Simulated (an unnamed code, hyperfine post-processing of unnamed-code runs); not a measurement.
# From spin density to shift: 19F in Ba2Fe2Se2OF2

A spin-polarised calculation (DFT, PBEsol+U, plane-wave PAW, default files (PAW set soft_2), collinear spin, scalar-relativistic; the unnamed code) with all Fe moments parallel (S = 2 each) puts a spin density ρ↑ − ρ↓ of 0.01958 e/Å³, counted along the moments, at one F nucleus (no Fe within 3.2 Å). Take g = 2, spin-only moments and Θ = 0 K (a pure Curie law); γ/2π of 19F is 40.0776 MHz/T.

**Task.** Find the contact field, the hyperfine constant and the contact shift at 320 K and 270 K, supposing that the crystal is a paramagnet with these local moments at both.

1. A spin density ρ_s carries a moment density μB ρ_s, and the contact field is B_c = (2μ₀/3) μB ρ_s. For 1 e/Å³ that is 7.769 T, so B_c = 0.1521 T.

2. With H = A S·I summed over the ions, A = γB_c/(2πS) = 40.0776 × 0.1521 / 2 = 3.05 MHz.

3. In a field B0 the paramagnet reaches only a fraction of saturation, M/M_sat = g μB (S + 1) B0 / [3 k_B (T − Θ)]. At 320 K this is 4.1982e-03 per tesla, or 3.95 % at 9.4 T.

4. The shift is that fraction of B_c over B0, so B0 drops out: δ = 0.1521 × 4.1982e-03 × 10⁶ = 639 ppm at 320 K.

5. At 270 K it scales by (320 − Θ)/(270 − Θ) = 1.185, to 757 ppm.

6. The sign says that the spin at the nucleus is parallel to the Fe moments. Over this level and the 1 other of the session's ladder with the same moment and an open gap (any hybrids aside), the field runs from 0.127 to 0.152 T. Spin flips in this cell gave a rough Θ of -232 K, not relied on, which would scale the first shift by 0.58. The valence electrons alone give 0.192 T; the rest is the cores' response, which is the less certain part. Orbital and pseudocontact parts are not included.

The run (unnamed code, SCF and fields at the nuclei, PBEsol+U, spin-polarised, Ba2Fe2Se2OF2, 9 atoms, k-mesh 7×7×7, cutoff 420 eV) took 54 s on 4 threads of Arm Neoverse V1, shared host.

[Hosts, paths, dates, database ids (printed as entryN), source tags and the programs' standing remarks are cut or masked in the printed files.]
